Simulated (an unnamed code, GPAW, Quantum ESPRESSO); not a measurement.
# Monolayer SrPb2N2: surface electronic structure, part 7 of 7

Aim: the bands that angle-resolved photoemission would see on monolayer SrPb2N2, and the vacuum level. Spin–orbit coupling is left out of the bands unless a step names it.

unnamed code, Quantum ESPRESSO 7.5 and GPAW 26.7.0; DFT, LDA, plane-wave PAW, default files, scalar-relativistic (the session's first sound run).

So far. Step 2 (The crystal that the slab is cut from): At this lattice the functional leaves a pressure of -4.4 GPa, which narrows the bands against the functional's own equilibrium. Step 4 (Bands by layer): The largest force component on a free atom is 0.123 eV/Å. The relaxation held a dispersion term that this run leaves out, so the two needn't agree; the term doesn't enter the levels.

## (9) GPAW, plane waves

This step: DFT, LDA, PAW datasets of GPAW, plane waves, scalar-relativistic (GPAW 26.7.0).

GPAW, with its own PAW datasets and plane waves, is a further check on the main run's cell.

Input file run.py:

```python
import json
import numpy as np
from ase import Atoms
from ase.parallel import paropen
from gpaw import GPAW, PW, FermiDirac, Mixer, MixerDif, setup_paths

atoms = Atoms(['Pb', 'N', 'Sr', 'N', 'Pb'],
              cell=[[3.468763, 0.0, -0.0], [-1.734382, 3.004037, 0.0], [-0.0, 0.0, 20.80736]],
              scaled_positions=[[0.333333, 0.666667, 0.637216], [0.666667, 0.333333, 0.57621], [-0.0, 0.0, 0.5], [0.333333, 0.666667, 0.42379], [0.666667, 0.333333, 0.362784]],
              pbc=(True, True, True))
params = dict(mode=PW(500),
              xc='LDA',
              kpts={'size': (12, 12, 1), 'gamma': True},
              occupations=FermiDirac(0.02),
              nbands=-8,
              maxiter=200,
              txt='gs.txt',
              mixer=Mixer(0.05, 8, 80))
atoms.calc = calc = GPAW(**params)
atoms.get_potential_energy()
ef = calc.get_fermi_level()
nk, ns = len(calc.get_ibz_k_points()), calc.get_number_of_spins()
out = dict(free=atoms.get_potential_energy(force_consistent=True), ef=ef, nel=calc.get_number_of_electrons(), cell=atoms.cell[:], frac=atoms.get_scaled_positions(wrap=False),
           eig=[[calc.get_eigenvalues(k, s) for k in range(nk)] for s in range(ns)], forces=atoms.get_forces(apply_constraint=False))
out['v'] = calc.get_electrostatic_potential().mean(axis=(0, 1))
out['site_potential'] = calc.get_atomic_electrostatic_potentials()
dos = calc.dos(shift_fermi_level=False)
e = ef + np.arange(-30, 12, 0.05)
out['e'], out['dos'] = e - ef, dos.raw_dos(e, width=0.12)
kpts = [[0.333333, 0.333333, 0.0], [0.316667, 0.316667, 0.0], [0.3, 0.3, 0.0], [0.283333, 0.283333, 0.0], ..., [0.35, 0.3, 0.0]]  # list cut here
bands = calc.fixed_density(kpts=kpts, symmetry='off', txt='bands.txt', convergence={'bands': -2})
out['band_e'] = [[bands.get_eigenvalues(k, s) for k in range(len(kpts))] for s in range(ns)]
bands.write('bands.gpw', mode='all')
with paropen('out.json', 'w') as f:
    json.dump(out, f, default=lambda a: a.tolist())
```

Started as:

```console
> OMP_NUM_THREADS=1 mpirun -n 4 gpaw python run.py > run.log
```

Numbers of over 12 decimals in the logs are rounded to 6 here.

The program printed:

```text
__  _  _
 | _ |_)|_||  |
 |__||  | ||/\| - 26.7.0

units:  Angstrom and eV
cores:  4
OpenMP: True

Versions:

Paths:

Git-hashes:

OMP_NUM_THREADS: 1

Environment variables:
  GPAW_CPUPY:          False
  GPAW_DEBUG:          False
  GPAW_MPI_BACKEND:    cgpaw
  GPAW_MPI_OPTIONS:    None
  GPAW_NO_C_EXTENSION: False
  GPAW_NO_GPU_MPI:     False
  GPAW_TRACE:          False
  GPAW_USE_GPUS:       False

Input parameters:
  mode=PW(ecut=500.0),
  kpts=MonkhorstPack(size=(12, 12, 1), gamma=True),
  maxiter=200,
  mixer=Pulay(name='pulay', nmaxold=8, beta=0.05, weight=80, sigma=0.015, g_ss=None),
  nbands=-8,
  occupations=Occupations(name='fermi-dirac', width=0.02, fixmagmom=False),
  xc=XC(name='LDA')

Diagonalizing LCAO Hamiltonian
Converting LCAO to pw mode

         Pb

            N

       SrN

            Pb

Atoms  # Å, Bohr magnetons
|   | symbol |         x |        y |         z |    initial magnetic moments |
|---|--------|-----------|----------|-----------|-----------------------------|
| 0 |     Pb | -0.000002 | 2.002692 | 13.258783 | ( 0.0000,  0.0000,  0.0000) |
| 1 |      N |  1.734383 | 1.001345 | 11.989409 | ( 0.0000,  0.0000,  0.0000) |
| 2 |     Sr |  0.000000 | 0.000000 | 10.403680 | ( 0.0000,  0.0000,  0.0000) |
| 3 |      N | -0.000002 | 2.002692 |  8.817951 | ( 0.0000,  0.0000,  0.0000) |
| 4 |     Pb |  1.734383 | 1.001345 |  7.548577 | ( 0.0000,  0.0000,  0.0000) |

Unit cell  # Å
| periodic |         x |        y |         z |   lengths |     angles |
|----------|-----------|----------|-----------|-----------|------------|
|      yes |  3.468763 | 0.000000 | -0.000000 |  3.468763 |  90.000000 |
|      yes | -1.734382 | 3.004037 |  0.000000 |  3.468763 |  90.000000 |
|      yes | -0.000000 | 0.000000 | 20.807360 | 20.807360 | 120.000006 |

Number of symmetries: 2
Symmetry operations  # r_c * U_cc + t_c -> r_c
|   | kind |            matrix            |
|---|------|------------------------------|
| 0 |  E   |  1, 0, 0,  0, 1, 0,  0, 0, 1 |
| 1 |  i   | -1, 0, 0,  0,-1, 0,  0, 0,-1 |

BZ-sampling:
  Number of BZ points: 144
  Number of IBZ points: 74

  Monkhorst-Pack size: [12, 12, 1]
  Monkhorst-Pack shift: [0.041667, 0.041667, 0.0]

K-points  # in reciprocal-cell coordinates
|     |                                coordinates |     weight |
|-----|--------------------------------------------|------------|
|   0 | ( -0.00000000,  -0.00000000,   0.00000000) | 0.00694444 |
|   1 | ( -0.00000000,   0.08333333,   0.00000000) | 0.01388889 |
|   2 | ( -0.00000000,   0.16666667,   0.00000000) | 0.01388889 |
|   3 | ( -0.00000000,   0.25000000,   0.00000000) | 0.01388889 |
|   4 | ( -0.00000000,   0.33333333,   0.00000000) | 0.01388889 |
|   5 | ( -0.00000000,   0.41666667,   0.00000000) | 0.01388889 |
|   6 | ( -0.00000000,   0.50000000,   0.00000000) | 0.00694444 |
|   7 | (  0.08333333,  -0.41666667,   0.00000000) | 0.01388889 |
|   8 | (  0.08333333,  -0.33333333,   0.00000000) | 0.01388889 |
|   9 | (  0.08333333,  -0.25000000,   0.00000000) | 0.01388889 |
| ... |                                            |            |
|  73 | (  0.50000000,   0.50000000,   0.00000000) | 0.00694444 |

Plane wave coefficients: 5529
Cutoff: 500.0 eV

Spin-components: 1 (collinear spins)
Bands:           32
Projectors:      27
Spin-degeneracy: 2
Datatype:        complex128

  Storage: CPU
  Wave functions: 207_891_456 bytes (51_972_864 per core)
  Projectors: 194_898_240 bytes (48_724_560 per core)

Parallelization:
  kpt:    4
  domain: 1
  band:   1

Density:
  Valence electrons: 48.0
  Components: 1
  Grid points: [ 18  18 108]
  Charge: 0.0  # |e|

Potential:
  Grid points: [ 18  18 108]

species:
  Pb:
    name:    Lead
    Z:       82.0
    valence: 14
    core:    68
    charge:  0.0  # [|e|]
    file:    Pb.LDA.gz
    compensation charges:
      type: gauss
      rc: 0.38  # [Å]
      lmax: 2
    cutoffs:
      filter: 2.36  # [Å]
      core: 2.43  # [Å]
    projectors
    | kind |    occ | energy [eV] | rcut [Å] |
    |------|--------|-------------|----------|
    |   6s |  2.000 |     -12.249 |    1.259 |
    |   6p |  2.000 |      -3.713 |    1.275 |
    |   5d | 10.000 |     -21.326 |    1.217 |
    |    s |        |      14.962 |    1.259 |
    |    p |        |      23.498 |    1.275 |
    |    d |        |       5.885 |    1.217 |

    Using partial waves for Pb as LCAO basis

  N:
    name:    Nitrogen
    Z:       7.0
    valence: 5
    core:    2
    charge:  0.0  # [|e|]
    file:    N.LDA.gz
    compensation charges:
      type: gauss
      rc: 0.18  # [Å]
      lmax: 2
    cutoffs:
      filter: 1.11  # [Å]
      core: 0.96  # [Å]
    projectors
    | kind |    occ | energy [eV] | rcut [Å] |
    |------|--------|-------------|----------|
    |   2s |  2.000 |     -18.420 |    0.603 |
    |   2p |  3.000 |      -7.237 |    0.529 |
    |    s |        |       8.791 |    0.603 |
    |    p |        |      19.974 |    0.529 |
    |    d |        |       0.000 |    0.577 |

    Using partial waves for N as LCAO basis

  Sr:
    name:    Strontium
    Z:       38.0
    valence: 10
    core:    28
    charge:  0.0  # [|e|]
    file:    Sr.LDA.gz
    compensation charges:
      type: gauss
      rc: 0.40  # [Å]
      lmax: 2
    cutoffs:
      filter: 2.39  # [Å]
      core: 1.85  # [Å]
    projectors
    | kind |    occ | energy [eV] | rcut [Å] |
    |------|--------|-------------|----------|
    |   4s |  2.000 |     -40.901 |    1.291 |
    |   5s |  2.000 |      -3.641 |    1.291 |
    |   4p |  6.000 |     -22.864 |    1.291 |
    |    p |        |       4.348 |    1.291 |
    |    d |        |       0.000 |    1.254 |

    Using partial waves for Sr as LCAO basis

Reference energy: -1223280.351212  # eV

eigensolver:
  PPCG
  Converge bands: occupied
  niter=2

density mixing:
  Pulay-Mixer
  Linear mixing parameters: 0.05
  Old densities: 8
  Fourier metric: weight=80, sigma=0.015

occupation numbers:
  Fermi-Dirac:
    width: 0.0200  # eV

poisson solver:
  ecut: 4000.0  # eV

xc functional:
  name: None

convergence criteria:
- Maximum [total energy] change in last 3 cyles: 0.0005 eV / valence electron
- Maximum integral of absolute [dens]ity change: 0.0001 electrons / valence electron
- Maximum integral of absolute [eigenst]ate change: 4e-08 eV^2 / valence electron
maximum number of iterations: 200

SCF iterations
|iter     |      energy | eigst |  dens |
|---------|-------------|-------|-------|
|iter:   1|  -34.533446 | +0.37 |       |
|iter:   2|  -32.211114 | -0.93 | -0.95 |
|iter:   3|  -29.476839 | -0.34 | -1.03 |
|iter:   4|  -29.353739 | -1.65 | -1.36 |
|iter:   5|  -29.231695 | -1.42 | -1.37 |
|iter:   6|  -29.089102 | -2.04 | -1.58 |
|iter:   7|  -29.039060 | -2.36 | -1.79 |
|iter:   8|  -29.057806 | -2.61 | -2.22 |
|iter:   9|  -29.034368c| -2.93 | -2.15 |
|iter:  10|  -29.034650c| -4.41 | -2.99 |
|iter:  11|  -29.034443c| -4.55 | -2.91 |
|iter:  12|  -29.034277c| -4.56 | -3.17 |
|iter:  13|  -29.034273c| -5.94 | -3.63 |
|iter:  14|  -29.034280c| -6.25 | -3.80 |
|iter:  15|  -29.034279c| -6.94 | -4.34c|
|iter:  16|  -29.034279c| -7.23 | -4.47c|
|iter:  17|  -29.034279c| -8.01c| -4.62c|

Converged in 17 steps
Energy contributions relative to reference atoms: (reference = -1223280.351212)

Energy contributions:
  Kinetic:          39.586545
  Coulomb:         -32.626153
  Zero:             -0.693396
  External:          0.000000
  Xc:              -35.301275
  Entropy:          -0.000000
  Spinorbit:         0.000000
  ----------------------------
  Free energy:     -29.034279
  Extrapolated:    -29.034279

dipole moment: (-6.775691, -11.735846, 0.000036)  # |e|*Ang

Fermi level: 1.176
Eigenvalues  # (at kpt = [-0.000, -0.000, 0.000])
| band index |      eig [eV] | occ [0-2] |
|------------|---------------|-----------|
|          0 |       -32.787 |     2.000 |
|        ... |               |           |
|         16 |        -6.921 |     2.000 |
|         17 |        -6.613 |     2.000 |
|         18 |        -1.270 |     2.000 |
|         19 |        -0.809 |     2.000 |
|         20 |        -0.809 |     2.000 |
|         21 |        -0.199 |     2.000 |
|         22 |        -0.199 |     2.000 |
|         23 |         0.093 |     2.000 |
|         24 |         1.848 |     0.000 |
|         25 |         2.478 |     0.000 |
|         26 |         4.704 |     0.000 |
|         27 |         5.110 |     0.000 |
|         28 |         5.208 |     0.000 |
|         29 |         6.181 |     0.000 |
|         30 |         6.228 |     0.000 |
|         31 |         6.228 |     0.000 |

Gap: 1.695 eV
Transition (v -> c):
  (s=0, k=11, n=23, [0.08, -0.08, 0.00]) -> (s=0, k=0, n=24, [-0.00, -0.00, 0.00])
Direct/indirect transitions are different
Direct gap: 1.755 eV
Transition at: (s=0, k=0, n=23, [-0.00, -0.00, 0.00])

Forces  # eV/Ang
|        x |        y |        z |
|----------|----------|----------|
|  0.00000 | -0.00000 |  0.12037 |  # Pb   0
| -0.00002 |  0.00001 |  0.02285 |  # N    1
|  0.00000 |  0.00000 |  0.00000 |  # Sr   2
|  0.00002 | -0.00001 | -0.02285 |  # N    3
| -0.00000 |  0.00000 | -0.12037 |  # Pb   4

  Forces:   0.253  #

Max RSS: 393.230  # MiB
```

Numbers from this step:

```yaml
free_energy: -29.03 eV
fermi_energy: 1.176 eV
gap_on_the_k_mesh: 1.695 eV
ionisation_potential_upper_face: 5.108 eV
upper_vacuum_level_less_the_lowest_empty_level_kohn_sham_affinity: 3.412 eV
ionisation_potential_lower_face: 5.108 eV
```

A(k,E), total over k along the path and E. Zero: valence-band maximum.

Values in eV⁻¹, 12 rows by 16 columns, each cell a mean:
```
1.1 2.4 2.6 3.6 1.8 1.2 1.3 1.2 1.2 2.0 1.9 0.6 0.1 0.1 2.1 1.2
1.6 0.6 1.6 2.0 1.2 0.1 0.1 0.1 0.6 1.7 1.5 1.0 1.0 1.0 0.3 1.6
1.5 1.4 0.3 0.1 0.9 1.9 1.0 1.4 1.6 0.6 1.5 2.0 1.3 1.8 1.9 1.4
0.0 0.0 0.0 0.0 0.0 0.2 1.0 0.6 0.1 0.0 0.1 0.2 0.7 0.2 0.1 0.0
0.0 0.0 0.1 0.1 0.1 0.2 0.2 0.2 0.2 0.1 0.1 0.1 0.1 0.1 0.0 0.0
1.9 2.0 2.0 1.9 2.3 2.8 3.3 3.0 2.7 2.6 1.7 1.3 1.2 1.1 1.7 2.0
0.5 0.8 1.2 2.2 2.9 2.9 2.4 2.7 2.8 2.0 2.1 2.6 2.9 2.5 1.4 0.7
2.5 2.0 2.8 1.8 0.8 0.1 0.1 0.1 0.5 1.5 1.3 1.1 1.0 1.3 1.9 2.4
1.1 1.3 0.2 0.1 0.0 0.0 0.0 0.0 0.0 0.1 0.7 1.0 1.0 1.1 1.1 1.1
0.0 0.0 0.0 0.0 0.0 0.0 0.0 0.0 0.0 0.0 0.0 0.0 0.0 0.0 0.0 0.0
0.0 0.0 0.0 0.0 0.0 0.0 0.0 0.0 0.0 0.0 0.0 0.0 0.0 0.0 0.0 0.0
0.1 0.2 0.3 0.7 0.4 0.3 0.3 0.3 0.4 1.0 0.7 0.1 0.1 0.1 0.1 0.1
```
Columns: k along the path (Å⁻¹) from 0 to 2.86; rows upwards: E (eV) from -6.68 to 4.88.

Peaks of A(k,E) at the labelled points: for each region the eleven nearest the zero at most, each over 6 % of that point's highest, and the highest may be left out; weight and spread sum the levels within three half widths or 0.3 eV, so near peaks share levels. Peaks of the spectral function, the first 40 of 66 rows:

| point | weight on | E (eV) | A (1/eV) | weight near the peak | rms spread of levels (eV) |
| --- | --- | --- | --- | --- | --- |
| K | total | -3.44 | 6.253 | 1 | 0 |
| K | total | -2.76 | 6.281 | 1 | 0 |
| K | total | -2 | 12.78 | 2 | 0 |
| K | total | -0.68 | 12.29 | 2 | 0 |
| K | total | 2.74 | 6.506 | 2 | 0.148 |
| K | total | 3.04 | 6.384 | 1 | 0 |
| K | total | 3.9 | 12.58 | 2 | 0 |
| K | top | -3.44 | 2.968 | 0.475 | 0 |
| K | top | -2.76 | 3.021 | 0.482 | 0 |
| K | top | -2 | 4.971 | 0.777 | 0 |
| K | top | -0.68 | 5.57 | 0.907 | 0 |
| K | top | 2.74 | 3.056 | 0.951 | 0.148 |
| K | top | 3.04 | 3.071 | 0.482 | 0 |
| K | top | 3.9 | 5.461 | 0.868 | 0 |
| K | middle | -3.44 | 0.317 | 0.05 | 0 |
| K | middle | -2 | 2.834 | 0.445 | 0 |
| K | middle | -0.68 | 1.15 | 0.187 | 0 |
| K | middle | 2.74 | 0.393 | 0.097 | 0.144 |
| K | middle | 3.9 | 1.655 | 0.263 | 0 |
| Γ | total | -1.42 | 6.45 | 1 | 0 |
| Γ | total | -0.96 | 12.77 | 2 | 0 |
| Γ | total | -0.36 | 12.91 | 3 | 0.138 |
| Γ | total | -0.06 | 6.755 | 3 | 0.138 |
| Γ | total | 1.7 | 6.268 | 1 | 0 |
| Γ | total | 2.32 | 6.42 | 1 | 0 |
| Γ | total | 4.54 | 6.393 | 1 | 0 |
| Γ | top | -1.42 | 2.066 | 0.317 | 0 |
| Γ | top | -0.96 | 5.426 | 0.85 | 0 |
| Γ | top | -0.36 | 6.042 | 1.352 | 0.135 |
| Γ | top | -0.06 | 2.811 | 1.352 | 0.135 |
| Γ | top | 1.7 | 2.939 | 0.469 | 0 |
| Γ | top | 2.32 | 3.028 | 0.472 | 0 |
| Γ | top | 4.54 | 1.695 | 0.266 | 0 |
| Γ | middle | -1.42 | 2.316 | 0.366 | 0 |
| Γ | middle | -0.96 | 1.919 | 0.299 | 0 |
| Γ | middle | -0.36 | 0.825 | 0.296 | 0.144 |
| Γ | middle | -0.06 | 1.127 | 0.296 | 0.144 |
| Γ | middle | 1.7 | 0.358 | 0.057 | 0 |
| Γ | middle | 2.32 | 0.32 | 0.05 | 0 |
| Γ | middle | 4.54 | 1.488 | 0.235 | 0 |

The planar mean, electrostatic potential oscillates, so the rows of the table below give means over windows of 0.96 Å about each position, cut where the curve ends. Its maxima inside the range that stand out by 2 % of the span (Å: eV): 8.38: -4.47, 9.34: -0.644, 11.46: -0.644, 12.43: -4.47. Its minima: 7.51: -20.9, 8.77: -7.99, 10.40: -17.2, 12.04: -7.99, 13.29: -20.9.

From the valence-band maximum. Planar mean, electrostatic potential against z; means over each step:

| z (Å) | planar mean, electrostatic potential (eV) |
| --- | --- |
| 0.48 | 5.11 |
| 1.44 | 5.11 |
| 2.40 | 5.11 |
| 3.36 | 5.11 |
| 4.32 | 5.09 |
| 5.28 | 4.91 |
| 6.24 | 2.69 |
| 7.20 | -13.0 |
| 8.16 | -9.50 |
| 9.12 | -3.81 |
| 10.08 | -11.1 |
| 11.04 | -6.06 |
| 12.00 | -5.14 |
| 12.96 | -14.4 |
| 13.92 | -6.26 |
| 14.88 | 4.03 |
| 15.84 | 5.02 |
| 16.80 | 5.10 |
| 17.76 | 5.11 |
| 18.72 | 5.11 |
| 19.68 | 5.11 |
| 20.64 | 5.11 |

The DOS has structure finer than the step of the table below, so its rows give means over 0.5 eV, whole bins alone (the curve runs from -17.8 to 5.27 eV). Peaks (eV: height): -15.63: 45.8, -6.83: 11.5, -0.73: 6.72, 4.97: 6.37.

The DOS by E, zero at the valence-band maximum; means over each step:

E (eV), DOS (states/eV/cell) and a bar:
```
    -17.0        0.0 
    -16.5        3.2 ###
    -16.0       13.1 ##############
    -15.5       28.6 ##############################
    -15.0        6.1 ######
    -14.5        1.1 #
    -14.0        0.1 
    -13.5        0.3 
    -13.0        0.5 
    -12.5        1.6 ##
    -12.0        3.0 ###
    -11.5        2.2 ##
    -11.0        0.3 
    -10.5        0.0 
    -10.0        0.0 
     -9.5        0.0 
     -9.0        0.0 
     -8.5        0.0 
     -8.0        0.0 
     -7.5        0.1 
     -7.0        6.3 #######
     -6.5        1.6 ##
     -6.0        0.0 
     -5.5        0.0 
     -5.0        0.0 
     -4.5        0.0 
     -4.0        0.0 
     -3.5        0.2 
     -3.0        2.9 ###
     -2.5        3.0 ###
     -2.0        3.1 ###
     -1.5        4.4 #####
     -1.0        3.9 ####
     -0.5        5.2 #####
      0.0        1.3 #
      0.5        0.0 
      1.0        0.0 
      1.5        0.0 
      2.0        0.8 #
      2.5        3.0 ###
      3.0        3.1 ###
      3.5        1.9 ##
      4.0        2.2 ##
      4.5        2.9 ###
      5.0        5.6 ######
```

## (10) One cell, several programs

Same cell, functional and SCF mesh; potentials, basis and cutoffs are each program's own. Levels count from each run's own zero.

| quantity | unnamed code | QE | GPAW |
| --- | --- | --- | --- |
| ionisation potential, upper face (eV) | 5.05 | 5.05 | 5.11 |
| level at K (eV) | -2.73 | -2.73 | -2.75 |
| level at K (eV) | -1.99 | -1.99 | -2.00 |
| level at K (eV) | -0.70 | -0.70 | -0.67 |
| level at K (eV) | 2.73 | 2.73 | 2.74 |
| level at Γ (eV) | -1.42 | -1.42 | -1.42 |
| level at Γ (eV) | -0.96 | -0.96 | -0.96 |
| level at Γ (eV) | -0.34 | -0.34 | -0.35 |
| level at Γ (eV) | -0.06 | -0.06 | -0.06 |
| level at M (eV) | -1.74 | -1.74 | -1.75 |
| level at M (eV) | -1.29 | -1.29 | -1.26 |
| level at M (eV) | -1.16 | -1.16 | -1.18 |
| level at M (eV) | -0.30 | -0.31 | -0.29 |

## (11) Summary of results

- ionisation potential: 5.05 eV
- electron affinity (Kohn–Sham): 3.32 eV

In words: The valence top of monolayer SrPb2N2 lies 5.05 eV below the vacuum and the lowest empty level 3.32 eV. The gap on the path is indirect, from a point between K and Γ to Γ. The scalar-relativistic gap is 1.40 eV wider than in the crystal as given, the usual direction, since the bands that disperse along the stacking narrow in few sheets; relaxation of the sheet may add to it. At 21.2 eV the valence spectrum has its highest listed peaks within 9.85 eV at 0.7 eV (N 2p), 1.5 eV (N 2p), 2.7 eV (N 2p) and 6.9 eV (N 2p). At 1486.7 eV the valence spectrum has its highest listed peaks within 13 eV at 0.7 eV (mixed, Pb 6p leading), 6.9 eV (Pb 6s) and 11.9 eV (N 2s), and the deeper Pb 5d line at 15.7 eV is higher still (without the spin–orbit splitting that a measurement shows). The shell named is the one with most of the intensity, cross sections included, not always the one with most states there. The plane-wave programs agree on the ionisation potential, upper face to 0.06 eV. Over the 12 levels in this table, those of QE differ from the unnamed code's by 0.002 eV on average and 0.005 eV at most, matching each to the nearest level within 0.3 eV. Over the 12 levels in this table, those of GPAW differ from the unnamed code's by 0.015 eV on average and 0.032 eV at most, matching each to the nearest level within 0.3 eV. The structure comes from a computed Materials Project entry, not from a measurement. Semilocal functionals put filled localised shells such as Pb 5d too near the top of the filled states. Spin–orbit coupling is left out, which matters for the heavy atoms here. The affinity uses the Kohn–Sham gap, which is too small, so the true affinity is lower and the true ionisation potential usually higher.

[Logs are printed without paths, hosts, clocks, repeated set-up lines and the standing remarks that a program may print on its own settings, such as how far it seeks lower states.]

[Hosts, paths, dates, database ids (printed as entryN), source tags and the programs' standing remarks are cut or masked in the printed files.]

[Maps of the electrostatic potential energy from the unnamed code leave out the sawtooth potential of an applied field or a dipole correction, so their vacuum need not be flat; work functions include it.]
